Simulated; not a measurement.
# SrCl2 (Fm-3m): a volume series of phonon spectra, part 2 of 4

Aim: how the vibrations of SrCl2 shift with volume, and the expansion that follows.

DFT PBE, scalar-relativistic, plane waves, PAW.

So far. Step 2 (A first coarse run): The start is under 0.99 GPa at this level and looks like an insulator or semiconductor on this mesh. Step 4 (Tight relaxation): The residual pressure is 0.0033 GPa, small enough for phonons.

### 5. Lattice dynamics at this volume, V/V0 1

The same q-mesh and k-mesh are kept at every volume, so that much of their error can cancel in the differences.

File input.yaml:

```yaml
crystal:
  lattice:
    - [0.0, 3.5204798119, 3.5204798119]
    - [3.5204798119, 0.0, 3.5204798119]
    - [3.5204798119, 3.5204798119, 0.0]
  atoms:
    - { symbol: Sr, position: [0.0, 0.0, 0.0] }
    - { symbol: Cl, position: [0.25, 0.25, 0.25] }
    - { symbol: Cl, position: [0.75, 0.75, 0.75] }
kpoints:
  mp_grid: { grid: [6, 6, 6] }
hamiltonian:
  xc: pbe
scf:
  occupations: { method: fixed }
output:
  eigenvalues: true
phonons:
  method: dfpt
  dielectric: true
  rigid_motions: translations
  qmesh: [2, 2, 2]
  temperatures: { t_max: 1000, t_step: 50 }
  qpath:
    path:
      - [[0.0, 0.0, 0.0], [0.5, 0.0, 0.5], [0.625, 0.25, 0.625]]
      - [[0.375, 0.375, 0.75], [0.0, 0.0, 0.0], [0.5, 0.5, 0.5], [0.5, 0.25, 0.75], [0.5, 0.0, 0.5]]
    npoints: 10
```

Command:

```bash
$ dft run input.yaml --threads 4 --pin off --max-ram 8192MiB --backend cpu --events-out ev --progress --plain --runs-dir out
```

Numbers of over 12 decimals in the logs are rounded to 6 here.

Output:

```text
Warning: phonons: the dynamical matrix that this run interpolates holds no multipole term above the dipole-dipole one, and a site of this crystal is no centre of inversion, so its interpolated transverse optical and acoustic branches and sound speeds can stay off near Gamma, and the density of states and the thermodynamics with them. What a run solves at a wave vector of phonons.qpoints, Gamma apart, where the deck admits one, is free of this, and under fd what a larger phonons.supercell samples
[...]
Crystal: 3 atoms, lattice volume = 87.264 Å³
Basis set: ecut = 420 eV, 1687 PW (Γ), exchange–correlation on 72×72×72 points (8 copies of the dense FFT grid, shifted against one another)
Bands: 16, of which v1, the nominal top of the filled ones, is band 12 counted from 1 (11 counted from 0)
Symmetry: 48 space group operations
k-points: 46 of 216 (irreducible under 4 space group operations, time reversal used)
[...]
SCF iter   1: F=—  HF=-5710.730734 eV  |F-HF|=—  |Δ(HF+E_count)|=         —  Δρ=3.72e-4  dr2=9.57e-5  ethr=1.77e-3  ⟨swp⟩=6.7  Hψ=4450  notcnv=0  defer=71
[...]
SCF iter   8: F=-5710.731993 eV  HF=-5710.731993 eV  |F-HF|=1.82e-11  |Δ(HF+E_count)|=  2.73e-11  Δρ=2.27e-7  dr2=4.04e-11  ethr=1.00e-12  ⟨swp⟩=11.0  Hψ=5654  notcnv=0
SCF 1 converged in 8 iterations: F = -5710.731993 eV  dr2 = 4.04e-11
[...]
NSCF: frozen V_eff on 2 k-points
DFPT response loops at Γ: preconditioner auto → none (the input reference at scf.mixing.eps_inf says where Resta's filter doesn't serve); β = 0.50; Broyden in place of MSR1
[...]
DFPT response loops at q = (0, 0, -0.5) (fractional): preconditioner auto → Resta (q_TF=auto, 2.200 Å⁻¹)  ε∞=3.4 (no band partly filled); β = 1.00, the filter's whole step (`scf.mixing.beta` (0.50) is not read by the response loops at its default; to damp them type it under 1.00, their step now; it binds the ground state too); Broyden in place of MSR1
[...]
SCF converged after 8 iterations
Free energy (F): -5710.731993 eV
[...]
Internal energy: -5710.731993 eV  (E = F + TS)
E sigma→0 (E₀):  -5710.731993 eV
Fermi energy:    2.841905 eV
[...]
--- Band table (eV; the first three rows and the last of 46) ---
  k-point 0: bands = [... 8 lower, 0.8172, 2.5182, 2.5182, 2.5182, 8.0784, 8.9515, 8.9515, 11.7690]
  k-point 1: bands = [... 8 lower, 0.9894, 2.2199, 2.3772, 2.3772, 8.6592, 9.1455, 9.1455, 10.7875]
  k-point 2: bands = [... 8 lower, 1.3166, 1.7225, 2.0613, 2.0613, 9.4504, 9.4504, 9.6033, 10.7190]
  k-point 45: bands = [... 8 lower, 1.5944, 1.7093, 2.4555, 2.5408, 9.0794, 9.7804, 10.0971, 10.2526]
--- Phonons (Γ-DFPT): 2 representative perturbations + reference, on 46 of 216 k-points (Σ response iterations 6) ---
  k mesh reduced under 4 symmetry operations, with k and −k counted as one. Each operation leaves every solved perturbation unchanged. A smaller set is not considered because the run solves the response to a homogeneous field
  ASR residual: 4.618e-4 → 0.000e0 eV/Å²; symmetrization residual: 1.028e-6 eV/Å²
  ASR residual per site (eV/Å²): 4.62e-4 2.83e-4 2.83e-4
  Γ frequencies (cm⁻¹): 0.00 0.00 0.00 125.77 125.77 125.77 170.94 170.94 170.94
  ε∞ (high-frequency dielectric tensor):
        2.877802    -0.000000    -0.000000
        0.000000     2.877802     0.000000
        0.000000     0.000000     2.877802
  ε⁰ (static dielectric tensor: ions relaxed, cell fixed):
        8.549080    -0.000000     0.000000
       -0.000000     8.549080    -0.000000
        0.000000    -0.000000     8.549080
  ε⁰ − ε∞ (ionic part):
        5.671279    -0.000000     0.000000
       -0.000000     5.671279    -0.000000
        0.000000    -0.000000     5.671279
  softest optical mode at Γ: 125.77 cm⁻¹; the repairs (sum rule, projections) moved no ω² at Γ by more than (1.50 cm⁻¹)²
  Born effective charges Z* (e; rows j = field, columns β = displacement):
    site 0:
         2.49691    0.00000    0.00000
        -0.00000    2.49691   -0.00000
         0.00000    0.00000    2.49691
    site 1:
        -1.24845   -0.00000   -0.00000
         0.00000   -1.24845    0.00000
         0.00000   -0.00000   -1.24845
    site 2:
        -1.24845    0.00000    0.00000
         0.00000   -1.24845    0.00000
         0.00000   -0.00000   -1.24845
  Z* charge neutrality: 2.673e-5 e pre-enforcement
  k-mesh period / interband length: 29.9 Å / 1.27 Å = 23.56 at k = (0.0000, 0.0000, 0.0000), direct gap 5.560 eV — 14 or more, which is no proof of convergence
  optical modes at Γ without the LO–TO term, one row a degenerate level:
      ω (cm⁻¹)  modes    IR ((D/Å)²/amu)
        125.77      3            11.0109
        170.94      3             0.0000
  optical modes at Γ + LO–TO along q̂ = [1.0000, 0.0000, 0.0000]:
      ω (cm⁻¹)  modes    IR ((D/Å)²/amu)
        125.77      2             7.3406
        170.94      3             0.0000
        216.77      1             3.6703
  optical modes at Γ + LO–TO along q̂ = [0.0000, 1.0000, 0.0000]:
      ω (cm⁻¹)  modes    IR ((D/Å)²/amu)
        125.77      2             7.3406
        170.94      3             0.0000
        216.77      1             3.6703
  optical modes at Γ + LO–TO along q̂ = [0.0000, 0.0000, 1.0000]:
      ω (cm⁻¹)  modes    IR ((D/Å)²/amu)
        125.77      2             7.3406
        170.94      3             0.0000
        216.77      1             3.6703
--- Phonons (arbitrary-q DFPT): 3 irreducible q on the 2×2×2 mesh ---
  q = [0.0000, 0.0000, 0.0000] (star 1, of the zone-centre solve; hermiticity 7.18e-7, symmetrization 5.60e-8): -0.00 -0.00 0.00 125.77 125.77 125.77 170.94 170.94 170.94
  q = [0.0000, 0.0000, -0.5000] (star 4, 2 solved perturbations on 68 of 216 k-point pairs; hermiticity 9.84e-7, symmetrization 4.07e-13): 63.97 63.97 119.06 145.55 145.55 146.60 146.60 160.83 169.25
  q = [0.0000, -0.5000, -0.5000] (star 3, 4 solved perturbations in 152 linear systems a pass and spin channel, the states on 46 of 216 k-point pairs; hermiticity 1.11e-7, symmetrization 4.83e-14): 61.84 74.96 74.96 89.85 89.85 144.76 177.77 177.77 200.93
  sum rule: each row above includes the acoustic sum rule's correction from the zone centre's row sums; it moved no ω² by more than (1.47 cm⁻¹)²
  mesh force constants: q→R imaginary residual 3.81e-17; ASR residual 4.618e-4 → 0.000e0 eV/Å²; symmetrization residual 3.553e-15 eV/Å²
  interpolated dispersion: 63 rows × 9 modes
  density of states and harmonic sums: on the 16×16×16 q-mesh, interpolated from the force constants of a 2×2×2 supercell (with the dipole–dipole term)
  largest difference from the sums on the solved wave vectors: F 7.68e-2 eV, S 1.09e-4 and C_V 3.22e-5 eV/K
  zero-point energy: 0.070128 eV/cell   skipped modes (ω ≤ 0): 3   left out of the sums: 8.14e-5 of the cell's modes: C_V's classical limit lies that fraction below 3 k_B per atom; for a crystal, a wire or a layer, F and S can be off by more, and a phonons.interpolated_qmesh denser along its periods is the remedy for the sampling
```

Elapsed: 20 s, on 4 threads of Arm Neoverse V1, shared host; peak memory 0.58 GiB.

This step gave:

```yaml
lowest_frequency_on_the_path: 0 cm⁻¹
zero_point_energy: 0.07013 eV/cell
point_group: m-3m
highest_frequency: 216.8 cm⁻¹
debye_temperature_from_the_second_moment: 248 K
```

LO-TO term included. Phonon branches along the path, in cm⁻¹:

```csv
point,branch 1,branch 2,branch 3,branch 4,branch 5,branch 6,branch 7,branch 8,branch 9
Γ,0,0,0,126,126,171,171,171,217
halfway,44,44,99,112,112,131,176,176,211
X,62,75,75,90,90,145,178,178,201
halfway,65,75,82,94,95,140,176,177,199
U,74,75,97,105,107,129,171,175,194
jump to K,74,75,97,105,107,129,171,175,194
halfway,52,60,89,112,142,150,156,176,196
Γ,0,0,0,126,126,171,171,171,217
halfway,48,48,75,130,130,164,164,165,199
L,64,64,119,146,146,147,147,161,169
halfway,71,85,102,113,120,146,149,180,183
W,78,80,82,110,110,145,145,189,189
halfway,68,78,86,88,108,136,169,181,197
X,62,75,75,90,90,145,178,178,201
```

The phonon branches as a text plot (rows in cm⁻¹):

```
    212 |********                 *********
    203 |        *******         *         **                  **
    194 |               ****    *            *             ****
    185 |                   ****              *       ********
    176 |  **************************          **  ****       ***
    167 |***              **      ************   ***         *
    158 |   *               *** **           *****          *
    149 |    **      *         **               ************
    140 |         *** ***    *****             ** *        *  ***
    131 |      *         ******   ***     *****    **       **
    122 |****    *          *     ********       *** ***    *
    113 |    ****          **   **             **   *** **** *
    104 |       **      ********              *       ***  *  *
     95 |      * **** *****                            *    ** **
     86 |    **      * **       *            *        ***********
     77 |         *************  *          *       ** **********
     68 |         ***  ***   ***                *******      **
     59 |   *    *   **         * **       *  **               **
     50 |       *               **        * **
     41 |  *   *                 ****      *
     32 |   ***                   ***    **
     23 | **                        **   *
     14 | *                          *  *
      5 |*                            **
         Γ           X  U|K            Γ         L        W     X
```

Tetrahedra on 16 16 16, mean over bins of 2 cm⁻¹. Phonon density of states against wavenumber; read off at these points:

```csv
wavenumber (cm⁻¹),phonon density of states (1/cm⁻¹/cell)
1.0,0
7.0,1.5e-4
13.0,8.5e-4
19.0,0.00179
25.0,0.00357
31.0,0.00568
37.0,0.00881
41.0,0.011
47.0,0.0161
53.0,0.0229
59.0,0.0335
65.0,0.0659
71.0,0.0820
75.0,0.0876
77.0,0.0661
83.0,0.0452
89.0,0.0235
95.0,0.0392
101.0,0.0621
103.0,0.0826
107.0,0.0687
111.0,0.0769
117.0,0.0919
119.0,0.0988
123.0,0.0624
129.0,0.0664
135.0,0.0558
141.0,0.0535
147.0,0.0292
153.0,0.0575
159.0,0.0411
165.0,0.0487
171.0,0.0795
177.0,0.128
181.0,0.0587
187.0,0.0556
193.0,0.0420
199.0,0.0353
205.0,0.0166
211.0,0.00869
217.0,7.0e-5
```

Harmonic. Thermo, by row:

```csv
T (K),F_vib (meV/atom),S (J/mol-atom/K),C_V (J/mol-atom/K)
0,23.38,0,0
50,22.57,5.197,10.23
100,17.17,15.46,18.87
150,6.91,23.78,21.89
200,-7.16,30.27,23.14
250,-24.25,35.51,23.76
300,-43.82,39.88,24.11
350,-65.48,43.61,24.33
400,-88.94,46.87,24.47
450,-114,49.76,24.57
500,-140.5,52.35,24.64
550,-168.2,54.7,24.69
600,-197.1,56.85,24.73
650,-227.1,58.83,24.76
700,-258.1,60.67,24.79
750,-290,62.38,24.81
800,-322.7,63.98,24.82
850,-356.2,65.49,24.84
900,-390.6,66.91,24.85
950,-425.6,68.25,24.86
1000,-461.3,69.53,24.86
```

Phonopy on the run's constants, 15x15x15 mesh, Gaussian sigma 2.0 cm⁻¹. Modes against wavenumber; read off at these points; values in 1/cm⁻¹/cell:

```csv
wavenumber (cm⁻¹),Cl,Sr
-10.0,0,0
0.0,7.0e-5,9.0e-5
10.0,1.8e-4,2.2e-4
20.0,7.8e-4,0.00103
30.0,0.00177,0.00258
40.0,0.00369,0.00618
50.0,0.00587,0.0121
60.0,0.00971,0.0260
70.0,0.0201,0.0572
72.5,0.0229,0.0611
80.0,0.0304,0.0269
81.6,0.0314,0.0217
90.0,0.0199,0.00821
100.0,0.0325,0.0218
110.0,0.0438,0.0319
118.3,0.0466,0.0454
120.0,0.0433,0.0423
130.0,0.0394,0.0208
140.0,0.0423,0.0102
150.0,0.0386,0.00276
160.0,0.0402,0.00179
170.0,0.0704,0.00190
176.3,0.106,0.00339
180.0,0.0734,0.00281
190.0,0.0453,0.00446
200.0,0.0261,0.00512
210.0,0.00640,0.00368
220.0,1.0e-4,7.5e-5
230.0,0,0
```

Born charge (rows field, columns displacement) (e), principal values of the symmetric part by kind of site:

```csv
atom,atoms with these values,low,middle,high,mean
Sr1,1,2.50,2.50,2.50,2.50
Cl2,2,-1.25,-1.25,-1.25,-1.25
```

In full for Sr1:

```
2.50 0.00 0.00
0.00 2.50 0.00
0.00 0.00 2.50
```

ε∞:

```
2.88 0.00 0.00
0.00 2.88 0.00
0.00 0.00 2.88
```

No LO-TO term. Modes at Γ, with each element's share of the kinetic energy:

```csv
mode,frequency (cm⁻¹),symmetry,Sr %,Cl %
1,0.0,T1u,55,45
2,0.0,T1u,55,45
3,0.0,T1u,55,45
4,125.8,T1u,45,55
5,125.8,T1u,45,55
6,125.8,T1u,45,55
7,170.9,T2g,0,100
8,170.9,T2g,0,100
9,170.9,T2g,0,100
```

Displacements in mode 6 (125.8 cm⁻¹), the largest set to 1:
```
Sr1  0.68  0.81  0.58
Cl2 -0.84 -1.00 -0.72
Cl3 -0.84 -1.00 -0.72
```

Displacements in mode 7 (170.9 cm⁻¹), the largest set to 1:
```
Sr1  0.00  0.00  0.00
Cl2  0.53 -0.12 -1.00
Cl3 -0.53  0.12  1.00
```

No mode is imaginary beyond numerical noise at the solved wavevectors.

### 6. A cell at another volume, V/V0 1.015

Symmetry fixes every atom, so a single point at the scaled cell gives the energy and pressure of this member.

The cell differs from the one that the last finished run ended in (a 4.979 → 5.003 Å, b 4.979 → 5.003 Å, c 4.979 → 5.003 Å).

input.yaml, the sections that differ from step 5:

```yaml
crystal:
  lattice:
    - [0.0, 3.5379949251, 3.5379949251]
    - [3.5379949251, 0.0, 3.5379949251]
    - [3.5379949251, 3.5379949251, 0.0]
  atoms:
    - { symbol: Sr, position: [0.0, 0.0, 0.0] }
    - { symbol: Cl, position: [0.25, 0.25, 0.25] }
    - { symbol: Cl, position: [0.75, 0.75, 0.75] }
output:
  forces: true
  stress: true
  eigenvalues: true
# kpoints, hamiltonian, scf: as in step 5
# phonons: removed
```

Output:

```text
[...]
Crystal: 3 atoms, lattice volume = 88.573 Å³
Basis set: ecut = 420 eV, 1759 PW (Γ), exchange–correlation on 72×72×72 points (8 copies of the dense FFT grid, shifted against one another)
Bands: 16, of which v1, the nominal top of the filled ones, is band 12 counted from 1 (11 counted from 0)
Symmetry: 48 space group operations
[...]
k-points: 16 of 216
[...]
SCF iter   1: F=—  HF=-5710.728533 eV  |F-HF|=—  |Δ(HF+E_count)|=         —  Δρ=3.87e-4  dr2=1.12e-4  ethr=1.77e-3  ⟨swp⟩=6.7  Hψ=1517  notcnv=0  defer=22
[...]
SCF iter   6: F=-5710.730012 eV  HF=-5710.730012 eV  |F-HF|=3.65e-8  |Δ(HF+E_count)|=   6.61e-8  Δρ=8.75e-6  dr2=6.63e-8  ethr=4.17e-10  ⟨swp⟩=9.4  Hψ=1644  notcnv=0
SCF 1 converged in 6 iterations: F = -5710.730012 eV  dr2 = 6.63e-8
[...]
SCF converged after 6 iterations
Free energy (F): -5710.730012 eV
[...]
Internal energy: -5710.730012 eV  (E = F + TS)
E sigma→0 (E₀):  -5710.730012 eV
Fermi energy:    2.706561 eV
[...]
--- Stress (GPa, compression-positive) ---
       -0.481253      -0.000000      -0.000000
        0.000000      -0.481253      -0.000000
       -0.000000      -0.000000      -0.481253
  P = ⅓ Tr σ = -0.4813 GPa (-4.813 kbar)
--- Band table (eV; the first three rows and the last of 16) ---
  k-point 0: bands = [... 8 lower, 0.7306, 2.3885, 2.3885, 2.3885, 7.8858, 8.8174, 8.8174, 11.6086]
  k-point 1: bands = [... 8 lower, 0.8966, 2.0961, 2.2513, 2.2513, 8.4607, 9.0042, 9.0042, 10.6200]
  k-point 2: bands = [... 8 lower, 1.2115, 1.6095, 1.9422, 1.9422, 9.2995, 9.2995, 9.4235, 10.5167]
  k-point 15: bands = [... 8 lower, 1.2383, 1.9337, 2.3962, 2.6420, 8.6661, 9.7068, 9.8895, 10.0183]
```

The job ended after 0.51 s (4 threads; peak memory 0.3 GiB; 1.6 s of CPU time).

This step gave:

```yaml
pressure: -0.4813 GPa
gap_on_the_k_mesh: 5.179 eV
volume_per_atom: 29.52 Å³
```

At this level the gap is 5.18 eV on the k-mesh of the self-consistent run, which can miss the band edges.

### 7. Lattice dynamics at this volume, V/V0 1.015

Phonons at this volume give one point of F(V, T); meshes stay fixed along the series.

input.yaml, the sections that differ from step 6:

```yaml
output:
  eigenvalues: true
phonons:
  method: dfpt
  dielectric: true
  rigid_motions: translations
  qmesh: [2, 2, 2]
  temperatures: { t_max: 1000, t_step: 50 }
  qpath:
    path:
      - [[0.0, 0.0, 0.0], [0.5, 0.0, 0.5], [0.625, 0.25, 0.625]]
      - [[0.375, 0.375, 0.75], [0.0, 0.0, 0.0], [0.5, 0.5, 0.5], [0.5, 0.25, 0.75], [0.5, 0.0, 0.5]]
    npoints: 10
# crystal, kpoints, hamiltonian, scf: as in step 6
```

Output:

```text
[...]
Crystal: 3 atoms, lattice volume = 88.573 Å³
Basis set: ecut = 420 eV, 1759 PW (Γ), exchange–correlation on 72×72×72 points (8 copies of the dense FFT grid, shifted against one another)
Bands: 16, of which v1, the nominal top of the filled ones, is band 12 counted from 1 (11 counted from 0)
Symmetry: 48 space group operations
[...]
ω (cm⁻¹)  modes    IR ((D/Å)²/amu)
[...]
213.11      1             3.6720
  optical modes at Γ + LO–TO along q̂ = [0.0000, 0.0000, 1.0000]:
      ω (cm⁻¹)  modes    IR ((D/Å)²/amu)
        120.31      2             7.3439
        166.66      3             0.0000
        213.11      1             3.6720
--- Phonons (arbitrary-q DFPT): 3 irreducible q on the 2×2×2 mesh ---
[...]
interpolated dispersion: 63 rows × 9 modes
[...]
[key lines of the parts left out:]
SCF converged after 8 iterations
Free energy (F): -5710.730012 eV
Fermi energy:    2.706378 eV
```

Elapsed: 20 s, on 4 threads; peak memory 0.6 GiB.

LO-TO term included. The phonon branches at the labelled points (cm⁻¹):

```csv
point,branch 1,branch 2,branch 3,branch 4,branch 5,branch 6,branch 7,branch 8,branch 9
Γ,0,0,0,120,120,167,167,167,213
halfway,43,43,97,107,107,127,171,171,207
X,57,73,73,85,85,142,173,173,197
halfway,60,73,80,90,91,138,171,172,195
U,69,73,94,101,104,126,166,171,190
jump to K,69,73,94,101,104,126,166,171,190
halfway,51,60,86,107,136,146,151,172,192
Γ,0,0,0,120,120,167,167,167,213
halfway,47,47,72,125,125,159,159,161,196
L,63,63,114,140,140,142,142,159,166
halfway,69,84,98,108,117,142,144,176,179
W,74,77,78,108,108,140,140,184,185
halfway,64,75,83,84,104,133,164,176,194
X,57,73,73,85,85,142,173,173,197
```

The phonon branches as a text plot (rows in cm⁻¹):

```
    209 |********                 *********
    200 |        ******          *         **                  **
    191 |              *****    *            *             ****
    182 |                   ****              *       ********
    173 |   **********************             **  ****       ***
    164 |***             ***      ***********    ***         **
    155 |   *               *   ****        ******          *
    147 |            *       ****              *********   *
    138 |    **   *** ***    ****              ****   ******  ***
    129 |      *         ** ***  ***        ***    *        **
    120 |***     *         **       ********        ***     *
    111 |   *****          *    ****            ************ *
    102 |       *        *******               *     ****  *  *
     93 |      * ***   ****    *              *        *    *  *
     84 |    **     *** *       *            *        ***   *****
     75 |         ** **********  *          *       ** **********
     67 |         ***   ***  ***                *******     **
     58 |   *    *   ***       ** **       *  **              ***
     49 |       *               **        * **
     40 |  *   *                 ****      *
     31 |    **                   ***    **
     22 | ***                       **   *
     13 | *                          *  *
      4 |*                            **
         Γ           X  U|K            Γ         L        W     X
```

No mode is imaginary beyond numerical noise at the solved wavevectors. The highest zone-centre mode (no LO–TO term) moved by -2.5 % for a volume change of +1.5 %.

(Part 2 of 4 ends here.)

[Logs are printed without paths, hosts, clocks, repeated set-up lines and the standing remarks that a program may print on its own settings, such as how far it seeks lower states.]

[Hosts, paths, dates, database ids (printed as entryN), source tags and the programs' standing remarks are cut or masked in the printed files.]

[A step with changed settings may run another functional than the one named; its input shows which.]

[Pressures of single members of a volume series are the stress at the run's cutoff; with an incomplete basis they can lie off −dE/dV of the same runs, and they are not shown converged.]
